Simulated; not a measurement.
# H (Cmcm, 4 atoms in the cell): relaxing the cell for a phonon run

Wanted: the relaxed cell of H (Cmcm, 4 atoms in the cell).

Program: an electronic-structure code. Level of theory: DFT r2SCAN, scalar-relativistic, plane waves, PAW. Results are calculated unless marked as measured.

Report form: the programs' logs are mostly left out.

## (1) The structure

The structure is orthorhombic, space group Cmcm (No. 63). Conventional cell: a = 3.297 Å, b = 5.463 Å, c = 6.314 Å, α = 90.00°, β = 90.00°, γ = 90.00°. Nearest to H lie 1 H at 0.74 Å.

## (2) A coarse first look

First a cheap look: the gap decides the mesh and the occupations, the pressure tells how far the cell has to move.

Contents of input.yaml:

```yaml
crystal:
  lattice:
    - [1.64853186, -2.73168823, 0.0]
    - [1.64853186, 2.73168823, 0.0]
    - [0.0, 0.0, 6.31376862]
  atoms:
    - { symbol: H, position: [0.5678085, 0.4321915, 0.99951495] }
    - { symbol: H, position: [0.4321915, 0.5678085, 0.00048505] }
    - { symbol: H, position: [0.4321915, 0.5678085, 0.49951495] }
    - { symbol: H, position: [0.5678085, 0.4321915, 0.50048505] }
kpoints:
  mp_grid: { grid: [6, 6, 4] }
hamiltonian:
  xc: r2scan
scf:
  occupations: { method: gaussian, width: 0.1 }
output:
  forces: true
  stress: true
  eigenvalues: true
```

The run is started by

```bash
> dft run input.yaml --threads 4 --pin off --max-ram 7168MiB --backend cpu --events-out ev --progress --plain --runs-dir out
```

It took 0.6 s on 4 threads of Arm Neoverse V2, shared host; peak memory 0.28 GiB.

A gap read on the k-mesh alone can miss the band edges.

Numbers from this step:

```
pressure           : 0.2374 GPa
gap on the k-mesh  : 9.076 eV
volume per atom    : 14.22 Å³
direct gap on mesh : 9.076 eV
```

The coarse mesh shows a gap of 9.08 eV and a pressure of 0.2 GPa.

## (3) Bringing the structure to rest, k-mesh 8×8×4

The cell and atoms are relaxed, since residual forces and stress would shift the frequencies.

input.yaml, the sections that differ from step 2:

```yaml
kpoints:
  mp_grid: { grid: [8, 8, 4] }
scf:
  occupations: { method: gaussian, width: 0.02 }
output:
  forces: true
  stress: true
  eigenvalues: true
  write_density: true
  write_potential: true
  elf: true
  volumetric_format: npy
relax:
  adjacent_minimum: "off"
  f_tol: 0.005
  max_steps: 80
  cell: { stress_tol: 0.05 }
# crystal, hamiltonian: as in step 2
```

The job ended after 26 s (4 threads; peak memory 0.39 GiB; 98 s of CPU time).

Step by step (22 of 27):

```
step  energy less that of the first step (eV)  largest force component (eV/Å)  pressure (GPa)  volume (Å³)
   1                                   0.0000                          0.0049            0.24        56.87
   2                                  -0.0011                          0.0015            0.21        57.81
   3                                  -0.0062                          0.0602            0.14        66.31
   5                                  -0.0064                          0.0096           -0.01        71.73
   6                                  -0.0064                          0.0010            0.00        71.91
   7                                  -0.0064                          0.0029            0.00        72.16
   8                                  -0.0064                          0.0036           -0.01        72.27
  10                                  -0.0065                          0.0166           -0.02        72.31
  11                                  -0.0066                          0.0199           -0.03        72.26
  12                                  -0.0067                          0.0205           -0.03        72.17
  13                                  -0.0067                          0.0250           -0.03        72.15
  15                                  -0.0093                          0.0057           -0.01        71.82
  16                                   0.1029                          1.3801           -2.16        71.06
  17                                  -0.0102                          0.0038            0.00        71.41
 18*                                  -0.0163                          0.0024            0.07        71.41
  20                                  -0.0110                          0.3997            0.55        76.13
  21                                  -0.0172                          0.0143            0.03        74.82
  22                                  -0.0174                          0.0019            0.05        76.45
  23                                  -0.0174                          0.0097            0.02        79.00
  25                                  -0.0164                          0.0197            0.03        86.46
  26                                  -0.0161                          0.0025            0.00        87.86
 27*                                  -0.0212                          0.0029            0.03        87.86
```

Relaxation steps marked * repeat the geometry before them on a plane-wave basis chosen anew for their cell, so energy and pressure can jump there. Other such steps can lie between the rows shown. Relaxation steps 14, 16, 20 were tried and not accepted.

The run keeps the 8 symmetry operations that it works with, so distortions that break them were not tested.

```
     cell as run  before   after   change
           a (Å)   3.191   3.667  +14.9 %
           b (Å)   3.191   3.667  +14.9 %
           c (Å)   6.314   7.406  +17.3 %
           γ (°)  117.78  118.12   +0.3 %
volume (Å³/atom)   14.22   21.96  +54.5 %
```

The atoms that moved most (Å, as changes of fractional coordinates times the final cell):

```
atom     dx      dy      dz  length
  H1  0.000   0.142  -0.234   0.274
  H4  0.000   0.142   0.234   0.274
  H2  0.000  -0.142   0.234   0.274
  H3  0.000  -0.142  -0.234   0.274
```

This step gave:

* pressure: 0.02946 GPa
* gap on the k-mesh: 10.20 eV
* volume per atom: 21.96 Å³
* direct gap on mesh: 10.41 eV

Valence density in the ac plane of the cell as run, not the conventional one, at fractional y = 0.455, with atoms of H within 0.2 Å of it. It is the smooth field of the valence electrons, not physical close to the nuclei.

Ten steps, logarithmic in the rise over the least value, from '_' (0.0 e/Å³) to '@' (1.7 e/Å³), each cell a mean:
```
__..::==++##%%@@@@##++--..__
____..--==**##%%##**==::..__
______..::--==++++==::..____
________..::::--::::..______
____________......__________
____________________________
____________________________
________....::::::....______
______..::--======--::..____
____..::--++**##**++--::..__
__..::--++##%%@@@@##++::..__
__..::==**%%@@@@@@##++--..__
__..::==**%%@@%%##**==::..__
__..::--++######**==--..____
____..::--==++====--::..____
______..::::::::::....______
__________......____________
____________________________
____________________________
______......::::....________
____..::----====--::..______
____..--==******++==::..____
__..::==**%%%%%%##++==::..__
__..::==**%%@@@@%%##++::..__
```
Columns run along a (3.7 Å), rows up along c (7.4 Å). Atoms in or near the plane, at fractional coordinates: H at (0.55, 0.97), H at (0.55, 0.53).

Electrostatic potential energy in the ac plane of the cell as run, not the conventional one, at fractional y = 0.455, with atoms of H within 0.2 Å of it. With pseudopotentials it is smooth inside the atoms' cores, unlike the true potential.

Ten even steps from '_' (-26 eV) to '@' (1 eV), each cell a mean:
```
@@@@@@@@@@%%--____--%%@@@@@@
@@@@@@@@@@@@**--::**%%@@@@@@
@@@@@@@@@@@@@@%%%%%%@@@@@@@@
@@@@@@@@@@@@@@@@@@@@@@@@@@@@
@@@@@@@@@@@@@@@@@@@@@@@@@@@@
@@@@@@@@@@@@@@@@@@@@@@@@@@@@
@@@@@@@@@@@@@@@@@@@@@@@@@@@@
@@@@@@@@@@@@@@@@@@@@@@@@@@@@
@@@@@@@@@@@@@@@@%%@@@@@@@@@@
@@@@@@@@@@@@%%++++##@@@@@@@@
@@@@@@@@@@%%==____==%%@@@@@@
@@@@@@@@%%++..____==%%@@@@@@
@@@@@@@@##..__--##%%@@@@@@@@
@@@@@@@@%%**++##@@@@@@@@@@@@
@@@@@@@@@@%%@@@@@@@@@@@@@@@@
@@@@@@@@@@@@@@@@@@@@@@@@@@@@
@@@@@@@@@@@@@@@@@@@@@@@@@@@@
@@@@@@@@@@@@@@@@@@@@@@@@@@@@
@@@@@@@@@@@@@@@@@@@@@@@@@@@@
@@@@@@@@@@@@@@@@@@@@@@@@@@@@
@@@@@@@@@@@@@@@@@@@@@@@@@@@@
@@@@@@@@%%####%%@@@@@@@@@@@@
@@@@@@@@##::..++##@@@@@@@@@@
@@@@@@@@%%--__..::**%%@@@@@@
```
Columns run along a (3.7 Å; values clipped at the 3rd and 97th percentile), rows up along c (7.4 Å). Atoms in or near the plane, at fractional coordinates: H at (0.55, 0.97), H at (0.55, 0.53).

ELF in the ac plane of the cell as run, not the conventional one, at fractional y = 0.455, with atoms of H within 0.2 Å of it. It is the smooth field of the valence electrons, not physical close to the nuclei.

Ten even steps from '_' (0.00 × 1e-1) to '@' (9.96 × 1e-1), each cell a mean:
```
__::%%@@@@@@@@@@@@@@@@@@==__
__..##@@@@@@@@@@@@@@@@@@==__
____++@@@@@@@@@@@@@@@@%%--__
____::**%%@@@@@@@@@@%%++..__
________..::::--::::..______
____________________________
____________________________
____..==**####%%####**--____
____==@@@@@@@@@@@@@@@@%%::__
__..##@@@@@@@@@@@@@@@@@@==__
__::%%@@@@@@@@@@@@@@@@@@==__
__::@@@@@@@@@@@@@@@@@@@@==__
__--@@@@@@@@@@@@@@@@@@@@--__
__::@@@@@@@@@@@@@@@@@@%%::__
__::%%@@@@@@@@@@@@@@@@**..__
____==%%%%@@@@@@@@%%##::____
______..::::::::::..________
____________________________
____________________________
____::++####%%####**==..____
__..##@@@@@@@@@@@@@@@@++____
__::%%@@@@@@@@@@@@@@@@%%..__
__--@@@@@@@@@@@@@@@@@@@@--__
__--@@@@@@@@@@@@@@@@@@@@==__
```
Columns run along a (3.7 Å), rows up along c (7.4 Å). Atoms in or near the plane, at fractional coordinates: H at (0.55, 0.97), H at (0.55, 0.53).

In this step the volume went from 14.22 to 21.96 Å³/atom.

## (4) Relaxation, k-mesh 6×6×4

The relaxation is repeated from its end, on the mesh and smearing that suit the cell and gap now reached.

input.yaml, the sections that differ from step 3:

```yaml
crystal:
  lattice:
    - [1.8855793056, -3.1455233731, 0.0]
    - [1.8855793056, 3.1455233731, 0.0]
    - [0.0, 0.0, 7.4064203385]
  atoms:
    - { symbol: H, position: [0.5451792652, 0.4548207348, 0.967865991] }
    - { symbol: H, position: [0.4548207348, 0.5451792652, 0.032134009] }
    - { symbol: H, position: [0.4548207348, 0.5451792652, 0.467865991] }
    - { symbol: H, position: [0.5451792652, 0.4548207348, 0.532134009] }
kpoints:
  mp_grid: { grid: [6, 6, 4] }
output:
  forces: true
  stress: true
  eigenvalues: true
# hamiltonian, scf, relax: as in step 3
```

It took 1.8 s on 4 threads; peak memory 0.34 GiB; 6.4 s of CPU time.

Little changed from the start: no atom moved by 0.005 Å and no cell edge by 0.1 %.

This step gave:

| Quantity | Value |
| --- | --- |
| pressure | 0.02952 GPa |
| gap on the k-mesh | 10.21 eV |

In this step the volume went from 21.96 to 21.96 Å³/atom.

## (5) Relaxing to small forces for the phonons

Phonons need a cell at rest on their own settings, so the relaxation is repeated with tight tolerances on forces and stress, using the mesh and the filling of the phonon run that follows.

input.yaml, the sections that differ from step 4:

```yaml
kpoints:
  mp_grid: { grid: [8, 8, 4] }
scf:
  occupations: { method: fixed }
relax:
  adjacent_minimum: "off"
  f_tol: 0.001
  max_steps: 60
  cell: { stress_tol: 0.01 }
# crystal, hamiltonian, output: as in step 4
```

Run time: 89 s. Hardware: 4 threads; peak memory 0.54 GiB.

Relaxation path (22 of 53):

```
step  energy less that of the first step (eV)  largest force component (eV/Å)  pressure (GPa)  volume (Å³)
   1                                   0.0000                          0.0029            0.03        87.86
   3                                   0.0000                          0.0579           -0.05        96.41
   6                                  -0.0001                          0.0220            0.03        96.94
   8                                   0.0001                          0.0267           -0.03        98.94
  11                                   0.0001                          0.0013            0.00        99.29
 13*                                  -0.0022                          0.0006            0.02        99.27
  16                                  -0.0012                          0.0154            0.02       115.76
  18                                  -0.0008                          0.0045            0.01       117.51
  21                                  -0.0008                          0.0031            0.00       117.73
  23                                  -0.0007                          0.0110           -0.01       118.51
  26                                  -0.0005                          0.0029            0.00       119.74
 28*                                  -0.0048                          0.0011            0.02       119.78
  31                                  -0.0045                          0.0035            0.02       124.26
  33                                  -0.0021                          0.0197            0.02       142.04
  36                                  -0.0023                          0.0013            0.00       146.65
  38                                  -0.0026                          0.0003            0.00       145.37
  41                                  -0.0026                          0.0001            0.00       145.42
  43                                  -0.0070                          0.0027            0.01       151.14
  46                                  -0.0045                          0.0514           -0.03       174.99
  48                                  -0.0048                          0.0004            0.00       174.74
  51                                  -0.0089                          0.0030            0.01       174.74
 53*                                  -0.0090                          0.0003            0.01       175.94
```

Relaxation steps marked * repeat the geometry before them on a plane-wave basis chosen anew for their cell, so energy and pressure can jump there. Other such steps can lie between the rows shown. Relaxation steps 6, 20, 45, 50 were tried and not accepted.

Forces are held to the 8 operations that the run works with; a distortion that breaks them can't arise in this run.

| cell as run | before | after | change |
| --- | --- | --- | --- |
| a (Å) | 3.667 | 4.522 | +23.3 % |
| b (Å) | 3.667 | 4.522 | +23.3 % |
| c (Å) | 7.406 | 9.639 | +30.1 % |
| γ (°) | 118.12 | 116.81 | -1.1 % |
| volume (Å³/atom) | 21.96 | 43.99 | +100.3 % |

The atoms that moved most (Å, as changes of fractional coordinates times the final cell):

| atom | dx | dy | dz | length |
| --- | --- | --- | --- | --- |
| H4 | 0.000 | 0.055 | -0.082 | 0.099 |
| H3 | 0.000 | -0.055 | 0.082 | 0.099 |
| H1 | 0.000 | 0.055 | 0.082 | 0.099 |
| H2 | 0.000 | -0.055 | -0.082 | 0.099 |

The relaxed structure:

```xyz
4
Lattice="2.3693 -3.8522 0.0000 2.3693 3.8522 0.0000 0.0000 0.0000 9.6387" Properties=species:S:1:pos:R:3 pbc="T T T"
H     2.3693   -0.2928    9.4115
H     2.3693    0.2928    0.2272
H     2.3693    0.2928    4.5921
H     2.3693   -0.2928    5.0466
```

Numbers from this step:

| Item | Value |
| --- | --- |
| pressure | 0.008036 GPa |
| gap on the k-mesh | 11.21 eV |
| volume per atom | 43.99 Å³ |
| direct gap on mesh | 11.29 eV |

The largest force component left is 0.32 meV/Å and the pressure is 0.008 GPa, within the tolerances set. The cell now holds 43.99 Å³/atom.

## (6) What came out

```
space group after relaxation (within 0.01 Å) : Cmcm
lattice constant a                           : 4.739 Å
lattice constant b                           : 7.704 Å
lattice constant c                           : 9.639 Å
volume per atom                              : 44.0 Å³
gap on the k-mesh                            : 11.2 eV
```

The largest force component left is 0.32 meV/Å and the pressure is 0.008 GPa, within the tolerances set. The cell now holds 43.99 Å³/atom. The relaxation keeps the symmetry of its start, so it says nothing on stability against lower symmetry. Molecules or layers are held here by dispersion, which a functional without a dispersion term lacks, so the volume and the soft modes are poorly fixed (LDA binds such crystals far too tightly, GGAs too loosely).

[Logs are printed without paths, hosts, clocks, repeated set-up lines and the standing remarks that a program may print on its own settings, such as how far it seeks lower states.]

[Hosts, paths, dates, database ids (printed as entryN), source tags and the programs' standing remarks are cut or masked in the printed files.]
